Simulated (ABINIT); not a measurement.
An input for ABINIT 10.8.3 (TlBr (Pm-3m)):

```
acell 3*1.0 Angstrom
rprim 
  3.980000000000 0.000000000000 0.000000000000
  0.000000000000 3.980000000000 0.000000000000
  0.000000000000 0.000000000000 3.980000000000
ntypat 2
znucl 81 35
natom 2
typat 1 2
xred 
  0.000000000000 0.000000000000 0.000000000000
  0.500000000000 0.500000000000 0.500000000000
pp_dirpath "pseudos"
pseudos "Tl.upf, Br.upf"
ecut 34
ngkpt 6 6 6
nshiftk 1
shiftk 0 0 0
kptopt 1
chksymbreak 0
nband 24
occopt 1
tolvrs 1e-10
nstep 60
prtwf 0
optforces 0
optstress 0
indata_prefix "in"
outdata_prefix "out"
tmpdata_prefix "tmp"
```

```sh
OMP_NUM_THREADS=1 mpirun -n 8 abinit run.abi > log
```

Question: How long will it take on 8 MPI ranks of Intel Xeon Platinum 8175M at 2.50GHz (Skylake/Cascade Lake), shared host, and how much memory?

It took 17 s; on shared hardware allow 8.3 s to 33 s. Peak host memory was 0.63 GiB.

[Paths, hosts, dates, memory and timing lines, banners, echoed tables and standing remarks are left out of the program output.]

[Logs are printed without paths, hosts, clocks, repeated set-up lines and the standing remarks that a program may print on its own settings, such as how far it seeks lower states.]

[Runs of the session that timed out or met a known fault of the program may be left out.]

[Hosts, paths, dates, database ids (printed as entryN), source tags and the programs' standing remarks are cut or masked in the printed files.]

[G0W0 gaps are taken among the corrected bands and points alone; a level outside them can change the order at an edge.]

[Where the unnamed code stands beside ABINIT at settings called matched, ABINIT's density can come from a denser mesh and the files from another edition; pairs whose starting gaps differed by over 0.03 eV were left out, so agreement reads better than it is.]
